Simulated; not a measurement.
**S_N in Li9S3N (Pm-3m), charge 0**

One charge state (0) of a antisite in Li9S3N (Pm-3m), run in a cell of 104 host atoms with 1 N taken out and 1 S put in.

Calculated with an electronic-structure code; plane-wave PAW DFT, PBEsol and LDA; relaxation and single points of a defect supercell.

**1. Set-up**

The cell holds 104 atoms: 72 Li, 25 S and 7 N. Cell: a = 10.909 Å, b = 10.909 Å, c = 10.909 Å, α = 90.0°, β = 90.0°, γ = 90.0°. It derives from Li9S3N (space group Pm-3m). Nearest the centre at fractional (0.500, 0.500, 0.500): S104 at 0.00 Å, Li3 at 2.05 Å, Li27 at 2.05 Å, Li19 at 2.05 Å, Li60 at 2.05 Å, Li93 at 2.05 Å, Li69 at 2.05 Å, Li44 at 2.05 Å.

Screening for the image-charge correction: ε∞ = 4.54, ε0 = 11.18, from a response run on this crystal (DFPT, PBEsol) at that run's own cell.

The cell's shortest repeat is 10.9 Å.

The run is spin-polarised, with the moment locked to 1 μB.

**2. Geometry, PBEsol**

Each atom starts 0.05 Å or so off its site in a random direction: a symmetric start keeps its symmetry, and would miss off-centre moves and Jahn–Teller distortions. Forces are taken at one point at (¼, ¼, ¼). The electron count is odd, so at least one spin is unpaired; this run locks the moment at 1 μB.

File q0_M1.relax/input.yaml:

```yaml
crystal:
  lattice:
    - [10.90945604, 0.0, 0.0]
    - [0.0, 10.90945604, 0.0]
    - [0.0, 0.0, 10.90945604]
  atoms:
    - { symbol: Li, position: [0.39151863, 0.10848137, 0.39151863] }
    - { symbol: Li, position: [0.10848137, 0.10848137, 0.10848137] }
    - { symbol: Li, position: [0.39151863, 0.39151863, 0.39151863] }
    - { symbol: Li, position: [0.10848137, 0.39151863, 0.10848137] }
    - { symbol: Li, position: [0.39151863, 0.10848137, 0.10848137] }
    - { symbol: Li, position: [0.39151863, 0.39151863, 0.10848137] }
    - { symbol: Li, position: [0.25, 0.25, 0.25] }
    - { symbol: Li, position: [0.10848137, 0.39151863, 0.39151863] }
    - { symbol: Li, position: [0.10848137, 0.10848137, 0.39151863] }
    - { symbol: S, position: [0.25, 0.25, 0.0] }
    - { symbol: S, position: [0.0, 0.25, 0.25] }
    - { symbol: S, position: [0.25, 0.0, 0.25] }
    - { symbol: "N", position: [0.0, 0.0, 0.0] }
    - { symbol: Li, position: [0.39151863, 0.10848137, 0.89151863] }
    - { symbol: Li, position: [0.10848137, 0.10848137, 0.60848137] }
    - { symbol: Li, position: [0.39151863, 0.39151863, 0.89151863] }
    - { symbol: Li, position: [0.10848137, 0.39151863, 0.60848137] }
    - { symbol: Li, position: [0.39151863, 0.10848137, 0.60848137] }
    - { symbol: Li, position: [0.39151863, 0.39151863, 0.60848137] }
    - { symbol: Li, position: [0.25, 0.25, 0.75] }
    - { symbol: Li, position: [0.10848137, 0.39151863, 0.89151863] }
    - { symbol: Li, position: [0.10848137, 0.10848137, 0.89151863] }
    - { symbol: S, position: [0.25, 0.25, 0.5] }
    - { symbol: S, position: [0.0, 0.25, 0.75] }
    - { symbol: S, position: [0.25, 0.0, 0.75] }
    - { symbol: "N", position: [0.0, 0.0, 0.5] }
    - { symbol: Li, position: [0.39151863, 0.60848137, 0.39151863] }
    - { symbol: Li, position: [0.10848137, 0.60848137, 0.10848137] }
    - { symbol: Li, position: [0.39151863, 0.89151863, 0.39151863] }
    - { symbol: Li, position: [0.10848137, 0.89151863, 0.10848137] }
    - { symbol: Li, position: [0.39151863, 0.60848137, 0.10848137] }
    - { symbol: Li, position: [0.39151863, 0.89151863, 0.10848137] }
    - { symbol: Li, position: [0.25, 0.75, 0.25] }
    - { symbol: Li, position: [0.10848137, 0.89151863, 0.39151863] }
    - { symbol: Li, position: [0.10848137, 0.60848137, 0.39151863] }
    - { symbol: S, position: [0.25, 0.75, 0.0] }
    - { symbol: S, position: [0.0, 0.75, 0.25] }
    - { symbol: S, position: [0.25, 0.5, 0.25] }
    - { symbol: "N", position: [0.0, 0.5, 0.0] }
    - { symbol: Li, position: [0.39151863, 0.60848137, 0.89151863] }
    - { symbol: Li, position: [0.10848137, 0.60848137, 0.60848137] }
    - { symbol: Li, position: [0.39151863, 0.89151863, 0.89151863] }
    - { symbol: Li, position: [0.10848137, 0.89151863, 0.60848137] }
    - { symbol: Li, position: [0.39151863, 0.60848137, 0.60848137] }
    - { symbol: Li, position: [0.39151863, 0.89151863, 0.60848137] }
    - { symbol: Li, position: [0.25, 0.75, 0.75] }
    - { symbol: Li, position: [0.10848137, 0.89151863, 0.89151863] }
    - { symbol: Li, position: [0.10848137, 0.60848137, 0.89151863] }
    - { symbol: S, position: [0.25, 0.75, 0.5] }
    - { symbol: S, position: [0.0, 0.75, 0.75] }
    - { symbol: S, position: [0.25, 0.5, 0.75] }
    - { symbol: "N", position: [0.0, 0.5, 0.5] }
    - { symbol: Li, position: [0.89151863, 0.10848137, 0.39151863] }
    - { symbol: Li, position: [0.60848137, 0.10848137, 0.10848137] }
    - { symbol: Li, position: [0.89151863, 0.39151863, 0.39151863] }
    - { symbol: Li, position: [0.60848137, 0.39151863, 0.10848137] }
    - { symbol: Li, position: [0.89151863, 0.10848137, 0.10848137] }
    - { symbol: Li, position: [0.89151863, 0.39151863, 0.10848137] }
    - { symbol: Li, position: [0.75, 0.25, 0.25] }
    - { symbol: Li, position: [0.60848137, 0.39151863, 0.39151863] }
    - { symbol: Li, position: [0.60848137, 0.10848137, 0.39151863] }
    - { symbol: S, position: [0.75, 0.25, 0.0] }
    - { symbol: S, position: [0.5, 0.25, 0.25] }
    - { symbol: S, position: [0.75, 0.0, 0.25] }
    - { symbol: "N", position: [0.5, 0.0, 0.0] }
    - { symbol: Li, position: [0.89151863, 0.10848137, 0.89151863] }
    - { symbol: Li, position: [0.60848137, 0.10848137, 0.60848137] }
    - { symbol: Li, position: [0.89151863, 0.39151863, 0.89151863] }
    - { symbol: Li, position: [0.60848137, 0.39151863, 0.60848137] }
    - { symbol: Li, position: [0.89151863, 0.10848137, 0.60848137] }
    - { symbol: Li, position: [0.89151863, 0.39151863, 0.60848137] }
    - { symbol: Li, position: [0.75, 0.25, 0.75] }
    - { symbol: Li, position: [0.60848137, 0.39151863, 0.89151863] }
    - { symbol: Li, position: [0.60848137, 0.10848137, 0.89151863] }
    - { symbol: S, position: [0.75, 0.25, 0.5] }
    - { symbol: S, position: [0.5, 0.25, 0.75] }
    - { symbol: S, position: [0.75, 0.0, 0.75] }
    - { symbol: "N", position: [0.5, 0.0, 0.5] }
    - { symbol: Li, position: [0.89151863, 0.60848137, 0.39151863] }
    - { symbol: Li, position: [0.60848137, 0.60848137, 0.10848137] }
    - { symbol: Li, position: [0.89151863, 0.89151863, 0.39151863] }
    - { symbol: Li, position: [0.60848137, 0.89151863, 0.10848137] }
    - { symbol: Li, position: [0.89151863, 0.60848137, 0.10848137] }
    - { symbol: Li, position: [0.89151863, 0.89151863, 0.10848137] }
    - { symbol: Li, position: [0.75, 0.75, 0.25] }
    - { symbol: Li, position: [0.60848137, 0.89151863, 0.39151863] }
    - { symbol: Li, position: [0.60848137, 0.60848137, 0.39151863] }
    - { symbol: S, position: [0.75, 0.75, 0.0] }
    - { symbol: S, position: [0.5, 0.75, 0.25] }
    - { symbol: S, position: [0.75, 0.5, 0.25] }
    - { symbol: "N", position: [0.5, 0.5, 0.0] }
    - { symbol: Li, position: [0.89151863, 0.60848137, 0.89151863] }
    - { symbol: Li, position: [0.60848137, 0.60848137, 0.60848137] }
    - { symbol: Li, position: [0.89151863, 0.89151863, 0.89151863] }
    - { symbol: Li, position: [0.60848137, 0.89151863, 0.60848137] }
    - { symbol: Li, position: [0.89151863, 0.60848137, 0.60848137] }
    - { symbol: Li, position: [0.89151863, 0.89151863, 0.60848137] }
    - { symbol: Li, position: [0.75, 0.75, 0.75] }
    - { symbol: Li, position: [0.60848137, 0.89151863, 0.89151863] }
    - { symbol: Li, position: [0.60848137, 0.60848137, 0.89151863] }
    - { symbol: S, position: [0.75, 0.75, 0.5] }
    - { symbol: S, position: [0.5, 0.75, 0.75] }
    - { symbol: S, position: [0.75, 0.5, 0.75] }
    - { symbol: S, position: [0.5, 0.5, 0.5] }
  host:
    repeats: [2, 2, 2]
    atoms:
      - { symbol: Li, position: [0.78303726, 0.21696274, 0.78303726] }
      - { symbol: Li, position: [0.21696274, 0.21696274, 0.21696274] }
      # ... 11 more atoms of the perfect host
basis:
  ecutwfc: 420
  xc_grid: 2
hamiltonian:
  xc: pbesol
kpoints:
  mp_grid: { grid: [1, 1, 1], shift: [0.25, 0.25, 0.25] }
magnetization:
  spin_polarized: true
  initial_magnetization: 1
  spin_locking: { lock_magnetization: hard }
scf:
  occupations: { method: fixed }
  max_iter: 60
output:
  forces: true
  charged_corrections:
    epsilon: 4.54
    static_epsilon: 11.18
    defect_position: [0.5, 0.5, 0.5]
relax:
  f_tol: 0.02
  max_steps: 80
  random_displacement: { amplitude: 0.05, seed: 7850 }
checkpoint:
  write: "../q0_M1.relax.run"
  compress: false
  write_wavefunctions: true
  write_every: 100000
```

Run with:

```bash
> dft run input.yaml --threads 4 --pin off --max-ram 7536MiB --backend cpu --events-out ev --progress --plain --runs-dir out
```

Numbers of over 12 decimals in the logs are rounded to 6 here.

Log:

```text
[... repeated set-up lines and file paths are left out, and long positions are rounded to six places ...]
Engine: dft, aarch64-unknown-linux-gnu
Pseudopotentials: kind: paw
Pseudopotential: Li, paw, valence charge 3, recommended cutoff 420 eV (normal), Li.paw
Pseudopotential: S, paw, valence charge 6, recommended cutoff 420 eV (normal), S.paw
Pseudopotential: N, paw, valence charge 5, recommended cutoff 420 eV (normal), N.paw
Functional definition: PBEsol
  exchange = pbesol_x
  correlation = pbesol_c
Crystal: 104 atoms, lattice volume = 1298.402 Å³
Basis set: ecut = 420 eV, 25413 PW (Γ), exchange–correlation on 150×150×150 points (8 copies of the dense FFT grid, shifted against one another)
Bands: 305, of which v1, the nominal top of the filled ones, is band 201 counted from 1 (200 counted from 0)
Symmetry: 1 space group operations
k-points: 1
Non-local potential: Li, projectors of the file, l = 0: 3, l = 1: 2, l = 2: 1
Non-local potential: S, projectors of the file, l = 0: 2, l = 1: 2, l = 2: 2
Non-local potential: N, projectors of the file, l = 0: 2, l = 1: 2, l = 2: 1
PAW form: soft (Blöchl's): semilocal exchange-correlation on the pseudo side does not see the compensation charge
PAW frozen core: S, regenerated for the run's functional, and the local potential with it (the file was generated under x = pbe(κ = 0.804, μ = 0.219515), c = pbe(β = 0.066725))
PAW frozen core: N, regenerated for the run's functional, and the local potential with it (the file was generated under x = pbe(κ = 0.804, μ = 0.219515), c = pbe(β = 0.066725))
PAW one-centre angular grid: Li, 110 points (default); XC on 64 Gauss nodes
PAW one-centre angular grid: S, 110 points (default); XC on 64 Gauss nodes
PAW one-centre angular grid: N, 110 points (default); XC on 64 Gauss nodes
Initial density: superposition of atomic densities (chi_scale 0.1, normalization cell, long waves kept (reshape's long-wave potential 0.11 eV rms))
Starting moments: Σ|m| = 1 μB on 104 of 104 sites
Initial wavefunctions: pseudopotential atomic-orbital guess
Functional: x = pbesol(κ = 0.804, μ = 0.123457), c = pbesol(β = 0.046)
SCF iter   1: F=—  HF=-39509.809932 eV  |F-HF|=—  |Δ(HF+E_count)|=         —  Δρ=2.05e-2 (↑1.94e-2 ↓2.05e-2)  dr2=4.57e1  dr2_m=2.12e-2  M=1.000 μB ∫|m|=1.002 μB  β_m=0.30  ethr=3.10e-3  ⟨swp⟩=4.0  Hψ=1840  notcnv=0  defer=204
preconditioner: auto → Resta (q_TF=auto, 2.243 Å⁻¹)  ε∞=3.2  [insulator: Δε(μ)=0.065 eV  Ē_g=11.009 eV  n_scr=250 (ndim 8)  ℏωp=16.5 eV  f_vac=0.000  ε∞_Penn≈3.2]
spin=Collinear: Resta preconditioning applied to the charge; magnetization (m = ρ↑ − ρ↓) channel mixes plain (no charge-response kernel on spin).
SCF iter   2: F=—  HF=-39500.357292 eV  |F-HF|=—  |Δ(HF+E_count)|=    9.45e0  Δρ=1.23e-2 (↑1.14e-2 ↓1.23e-2)  dr2=1.37e1  dr2_m=1.08e-2  M=1.000 μB ∫|m|=1.006 μB  β_m=0.44  ethr=3.10e-3  ⟨swp⟩=2.0  Hψ=888  notcnv=0  defer=202
SCF iter   3: F=—  HF=-39496.802586 eV  |F-HF|=—  |Δ(HF+E_count)|=    3.55e0  Δρ=6.15e-3 (↑5.83e-3 ↓6.15e-3)  dr2=2.68e0  dr2_m=1.96e-3  M=1.000 μB ∫|m|=1.038 μB  β_m=0.61  ethr=3.10e-3  ⟨swp⟩=2.0  Hψ=612  notcnv=0  defer=202
SCF iter   4: F=—  HF=-39496.073610 eV  |F-HF|=—  |Δ(HF+E_count)|=   7.29e-1  Δρ=1.06e-3 (↑1.06e-3 ↓1.06e-3)  dr2=7.73e-2  dr2_m=1.02e-4  M=1.000 μB ∫|m|=1.105 μB  β_m=0.69  ethr=6.69e-4  ⟨swp⟩=2.0  Hψ=838  notcnv=0  defer=204
SCF iter   5: F=—  HF=-39496.083135 eV  |F-HF|=—  |Δ(HF+E_count)|=   9.53e-3  Δρ=5.71e-4 (↑5.62e-4 ↓5.71e-4)  dr2=1.79e-2  dr2_m=1.85e-5  M=1.000 μB ∫|m|=1.124 μB  β_m=0.69  ethr=1.93e-5  ⟨swp⟩=2.5  Hψ=624  notcnv=0  defer=205
SCF iter   6: F=—  HF=-39496.083924 eV  |F-HF|=—  |Δ(HF+E_count)|=   7.89e-4  Δρ=3.09e-4 (↑3.07e-4 ↓3.09e-4)  dr2=5.54e-3  dr2_m=5.31e-6  M=1.000 μB ∫|m|=1.128 μB  β_m=0.65  ethr=4.46e-6  ⟨swp⟩=2.0  Hψ=623  notcnv=0  defer=205
SCF iter   7: F=—  HF=-39496.082936 eV  |F-HF|=—  |Δ(HF+E_count)|=   9.88e-4  Δρ=6.80e-5 (↑6.80e-5 ↓6.61e-5)  dr2=3.01e-4  dr2_m=1.23e-6  M=1.000 μB ∫|m|=1.131 μB  β_m=0.77  ethr=1.38e-6  ⟨swp⟩=2.0  Hψ=816  notcnv=0  defer=205
SCF iter   8: F=—  HF=-39496.083028 eV  |F-HF|=—  |Δ(HF+E_count)|=   9.21e-5  Δρ=2.28e-5 (↑2.28e-5 ↓2.10e-5)  dr2=3.53e-5  dr2_m=3.07e-7  M=1.000 μB ∫|m|=1.133 μB  β_m=0.81  ethr=7.51e-8  ⟨swp⟩=2.0  Hψ=619  notcnv=0  defer=205
SCF iter   9: F=—  HF=-39496.083036 eV  |F-HF|=—  |Δ(HF+E_count)|=   8.10e-6  Δρ=1.86e-5 (↑1.86e-5 ↓1.76e-5)  dr2=2.19e-5  dr2_m=6.05e-8  M=1.000 μB ∫|m|=1.133 μB  β_m=0.66  ethr=2.49e-9  ⟨swp⟩=4.0  Hψ=1391  notcnv=0
SCF iter  10: F=-39496.083032 eV  HF=-39496.083032 eV  |F-HF|=1.86e-7  |Δ(HF+E_count)|=   3.63e-6  Δρ=4.33e-6 (↑4.33e-6 ↓2.69e-6)  dr2=1.06e-6  dr2_m=2.55e-8  M=1.000 μB ∫|m|=1.133 μB  ethr=2.49e-9  ⟨swp⟩=2.0  Hψ=1381  notcnv=0
SCF 1 converged in 10 iterations: F = -39496.083032 eV  dr2 = 1.06e-6
  greatest PAW one-centre occupation: 1.000 electrons in one spin orbital (limit 2), on the Li atom at site 59 (counted from 0), in its partial waves of l = 0
relax step   1: F+E_penalty+E_count = -39496.08303219 eV  Δ(F+E_penalty+E_count) = +0.000e0 eV  max|allowed force component| = 1.709e0 eV/Å  Δτ_max = 0.0000 Å  (10 SCF iters, dr2 threshold 1.00e-5 eV, accepted)
[... the SCF cycles and remarks between the steps are left out from here to the last step ...]
relax step   2: F+E_penalty+E_count = -39498.09061382 eV  Δ(F+E_penalty+E_count) = -2.008e0 eV  max|allowed force component| = 8.702e-1 eV/Å  Δτ_max = 0.1305 Å  (6 SCF iters, dr2 threshold 1.00e-4 eV, accepted)
relax step   3: F+E_penalty+E_count = -39498.97056085 eV  Δ(F+E_penalty+E_count) = -8.799e-1 eV  max|allowed force component| = 1.179e-1 eV/Å  Δτ_max = 0.1890 Å  (6 SCF iters, dr2 threshold 4.73e-5 eV, accepted)
relax step   4: F+E_penalty+E_count = -39498.98778052 eV  Δ(F+E_penalty+E_count) = -1.722e-2 eV  max|allowed force component| = 5.357e-2 eV/Å  Δτ_max = 0.0394 Å  (10 SCF iters, dr2 threshold 8.68e-7 eV, accepted)
relax step   5: F+E_penalty+E_count = -39498.73376090 eV  Δ(F+E_penalty+E_count) = +2.540e-1 eV  max|allowed force component| = 2.836e-1 eV/Å  Δτ_max = 0.0811 Å  (10 SCF iters, rejected (line search))
relax step   6: F+E_penalty+E_count = -39498.99906160 eV  Δ(F+E_penalty+E_count) = -1.128e-2 eV  max|allowed force component| = 1.066e-2 eV/Å  Δτ_max = 0.0144 Å  (10 SCF iters, accepted)
relax step   7: F+E_penalty+E_count = -39498.99975213 eV  Δ(F+E_penalty+E_count) = -6.905e-4 eV  max|allowed force component| = 9.242e-3 eV/Å  Δτ_max = 0.0037 Å  (9 SCF iters, accepted)
SCF iter   1: F=—  HF=-39499.001222 eV  |F-HF|=—  |Δ(HF+E_count)|=         —  Δρ=1.35e-4 (↑1.35e-4 ↓8.37e-5)  dr2=1.40e-3  dr2_m=3.57e-5  M=1.000 μB ∫|m|=1.176 μB  β_m=0.30  ethr=3.68e-6  ⟨swp⟩=4.0  Hψ=947  notcnv=0  defer=205
SCF iter   2: F=—  HF=-39499.001180 eV  |F-HF|=—  |Δ(HF+E_count)|=   4.13e-5  Δρ=1.03e-4 (↑1.03e-4 ↓5.69e-5)  dr2=8.39e-4  dr2_m=2.13e-5  M=1.000 μB ∫|m|=1.176 μB  β_m=0.65  ethr=3.48e-7  ⟨swp⟩=1.0  Hψ=626  notcnv=0  defer=197
SCF iter   3: F=—  HF=-39499.001081 eV  |F-HF|=—  |Δ(HF+E_count)|=   9.95e-5  Δρ=3.09e-5 (↑3.03e-5 ↓3.09e-5)  dr2=6.72e-5  dr2_m=5.32e-7  M=1.000 μB ∫|m|=1.176 μB  β_m=0.61  ethr=2.09e-7  ⟨swp⟩=2.0  Hψ=671  notcnv=0  defer=198
SCF iter   4: F=—  HF=-39499.000159 eV  |F-HF|=—  |Δ(HF+E_count)|=   9.22e-4  Δρ=1.46e-5 (↑1.32e-5 ↓1.46e-5)  dr2=9.98e-6  dr2_m=2.19e-7  M=1.000 μB ∫|m|=1.176 μB  β_m=0.62  ethr=1.68e-8  ⟨swp⟩=2.0  Hψ=620  notcnv=0  defer=197
SCF iter   5: F=—  HF=-39499.000159 eV  |F-HF|=—  |Δ(HF+E_count)|=   1.04e-7  Δρ=4.72e-6 (↑3.76e-6 ↓4.72e-6)  dr2=6.76e-7  dr2_m=4.37e-8  M=1.000 μB ∫|m|=1.176 μB  β_m=0.77  ethr=2.49e-9  ⟨swp⟩=2.0  Hψ=620  notcnv=0  defer=197
iter 6 did not close the SCF: its close was put off for a magnetic moment that had not settled (scf_convergence_deferred on its scf_iter line)
SCF iter   6: F=-39499.000160 eV  HF=-39499.000160 eV  |F-HF|=2.97e-9  |Δ(HF+E_count)|=   5.78e-7  Δρ=1.17e-6 (↑1.17e-6 ↓1.13e-6)  dr2=6.21e-8  dr2_m=3.67e-9  M=1.000 μB ∫|m|=1.176 μB  β_m=0.75  ethr=2.49e-11  ⟨swp⟩=1.5  Hψ=1288  notcnv=0
iter 7 did not close the SCF: its close was put off for a magnetic moment that had not settled (scf_convergence_deferred on its scf_iter line)
SCF iter   7: F=-39499.000160 eV  HF=-39499.000160 eV  |F-HF|=1.14e-8  |Δ(HF+E_count)|=   4.40e-8  Δρ=7.41e-7 (↑7.41e-7 ↓7.03e-7)  dr2=2.58e-8  dr2_m=1.17e-9  M=1.000 μB ∫|m|=1.176 μB  β_m=0.66  ethr=1.55e-11  ⟨swp⟩=1.0  Hψ=1263  notcnv=0
SCF iter   8: F=-39499.000160 eV  HF=-39499.000160 eV  |F-HF|=1.82e-9  |Δ(HF+E_count)|=   5.36e-9  Δρ=2.48e-7 (↑2.48e-7 ↓1.95e-7)  dr2=1.37e-9  dr2_m=3.55e-10  M=1.000 μB ∫|m|=1.176 μB  ethr=6.43e-12  ⟨swp⟩=1.0  Hψ=1238  notcnv=0
SCF 8 converged in 8 iterations: F = -39499.000160 eV  dr2 = 1.37e-9
relax step   8: F+E_penalty+E_count = -39499.00015985 eV  Δ(F+E_penalty+E_count) = -4.077e-4 eV  max|allowed force component| = 7.462e-3 eV/Å  Δτ_max = 0.0039 Å  (8 SCF iters, accepted)
NSCF: frozen V_eff on 1 k-points
the band table was solved once a step of the walk had ended and its energy, with any forces and stress, was formed, with the checks that follow a solve (2932 applications of the Hamiltonian). They found nothing against the state; [...]
SCF converged after 8 iterations
Stability checked in part: among states of this total moment the steps that led to this state did not find it unstable. No probe was made; neither looks for a lower state of another moment (fixed_total_moment; see scf.lower_state_search)
Magnetization: 1.0000 μB (201.0000 up, 200.0000 down)
Absolute magnetization: 1.1756 μB (∫|ρ↑−ρ↓|, with the PAW one-centre terms)
Spin contamination: 0.0022 ħ² per cell (⟨S²⟩ above its minimum at these occupations)
Per-site moments (μB) at R_I (Å): [(0.00229858, 0.843701), (0.00164968, 0.835351), (0.00332543, 0.957236), [... 101 left out ...]
Free energy (F): -39499.000160 eV
Harris-Foulkes:  -39499.000160 eV  (|F-HF|=1.82e-9)
Internal energy: -39499.000160 eV  (E = F + TS)
E sigma→0 (E₀):  -39499.000160 eV
Fermi energy:    6.575947 (↑ 6.575947, ↓ 3.706321) eV
--- Per-component energies (eV) ---
  E_band       = -5923.289728
  E_kinetic    = 5244.844276
  E_local      = -12580.541191  (includes V_loc(G=0)·N_el)
  E_nonlocal   = -1350.577550
  E_hartree    = 3824.318357
  E_xc         = -3642.426375
  E_vxc        = -3786.121475  (∫ρ·V_xc dr)
  E_paw        = -16873.725787  (= ΣΔE_a)
  E_vpaw       = -1099.531948  (= ΣTr[D̂ρ^β])
  E_aug_tail   = 0.002138  (compensation charges beyond the density's cutoff)
  E_ewald      = -14122.639453
  E_core_change = 1.745424  (= ΣΔE_core)
  E_smearing   = -0.000000  (= −TS)
  E_closure    = 0.000000  (closes the sum)
  Σ components = -39499.000160   (vs F -39499.000160, Δ=0.00e0)
--- Forces (eV/Å), atoms counted from 1 ---
  atom   1  Li    -0.00027406    -0.00345011    -0.00228840
  atom   2  Li    -0.00230493    -0.00078351     0.00198798
  atom   3  Li     0.00067583     0.00641184    -0.00121481
  [... 15 atoms left out ...]
  atom  19  Li     0.00053492     0.00625678     0.00093039
  [... 7 atoms left out ...]
  atom  27  Li     0.00047412    -0.00704061    -0.00258351
  [... 16 atoms left out ...]
  atom  44  Li    -0.00041921    -0.00695418     0.00042861
  [... 6 atoms left out ...]
  atom  51  S     -0.00153877     0.00013182     0.00115723
  [... 8 atoms left out ...]
  atom  60  Li     0.00120109     0.00620255    -0.00106541
  [... 8 atoms left out ...]
  atom  69  Li    -0.00016289     0.00658214     0.00293852
  [... 17 atoms left out ...]
  atom  87  Li    -0.00049616    -0.00520791    -0.00139165
  [... 5 atoms left out ...]
  atom  93  Li    -0.00014661    -0.00668152     0.00189905
  [... 10 atoms left out ...]
  atom 104  S     -0.00002248     0.00013797     0.00006891
  max |Σ_I F_I| component: 7.66e-6 eV/Å
--- Band table (eV) ---
  k-point 0 ↑: bands = ["-41.5072", "-41.5069", "-41.5060", "-41.5057", [... 297 left out ...] "11.8780", "11.8794", "11.8902", "11.9037"]
  k-point 0 ↓: bands = ["-41.5071", "-41.5068", "-41.5059", "-41.5056", [... 297 left out ...] "11.9017", "11.9289", "11.9292", "11.9432"]
--- Relaxed structure (8 steps of the walk, 7 accepted, 0 SCFs on fresh bases) ---
  F+E_penalty+E_count = -39499.00015985 eV   max|allowed force component| = 7.462e-3 eV/Å
  atoms:
    - { symbol: Li, position: [0.391185, 0.107834, 0.392044] }
    - { symbol: Li, position: [0.106393, 0.107723, 0.106999] }
    - { symbol: Li, position: [0.377496, 0.375265, 0.378424] }
    [... 15 atoms left out ...]
    - { symbol: Li, position: [0.377891, 0.375727, 0.622402] }
    [... 7 atoms left out ...]
    - { symbol: Li, position: [0.377407, 0.623756, 0.378489] }
    [... 16 atoms left out ...]
    - { symbol: Li, position: [0.377406, 0.623793, 0.621917] }
    [... 6 atoms left out ...]
    - { symbol: S, position: [0.247544, 0.499710, 0.752350] }
    [... 8 atoms left out ...]
    - { symbol: Li, position: [0.621619, 0.375708, 0.378849] }
    [... 8 atoms left out ...]
    - { symbol: Li, position: [0.621569, 0.375783, 0.622244] }
    [... 17 atoms left out ...]
    - { symbol: Li, position: [0.621099, 0.623717, 0.378262] }
    [... 5 atoms left out ...]
    - { symbol: Li, position: [0.621526, 0.624262, 0.622207] }
    [... 10 atoms left out ...]
    - { symbol: S, position: [0.499493, 0.499751, 0.500352] }
```

Run time: 6.7 min. Hardware: 4 threads of Arm Neoverse V1, shared host; peak memory 4 GiB.

(Continued in part 2 of 3.)

[Logs are printed without paths, hosts, clocks, repeated set-up lines and the standing remarks that a program may print on its own settings, such as how far it seeks lower states.]

[Hosts, paths, dates, database ids (printed as entryN), source tags and the programs' standing remarks are cut or masked in the printed files.]

[A defect's name tells the site on which it was built; relaxed atoms can leave that site.]

[For some hosts the program warned that the k-mesh of the response run may be too coarse for force constants and the static dielectric constant; such warnings are not shown here.]
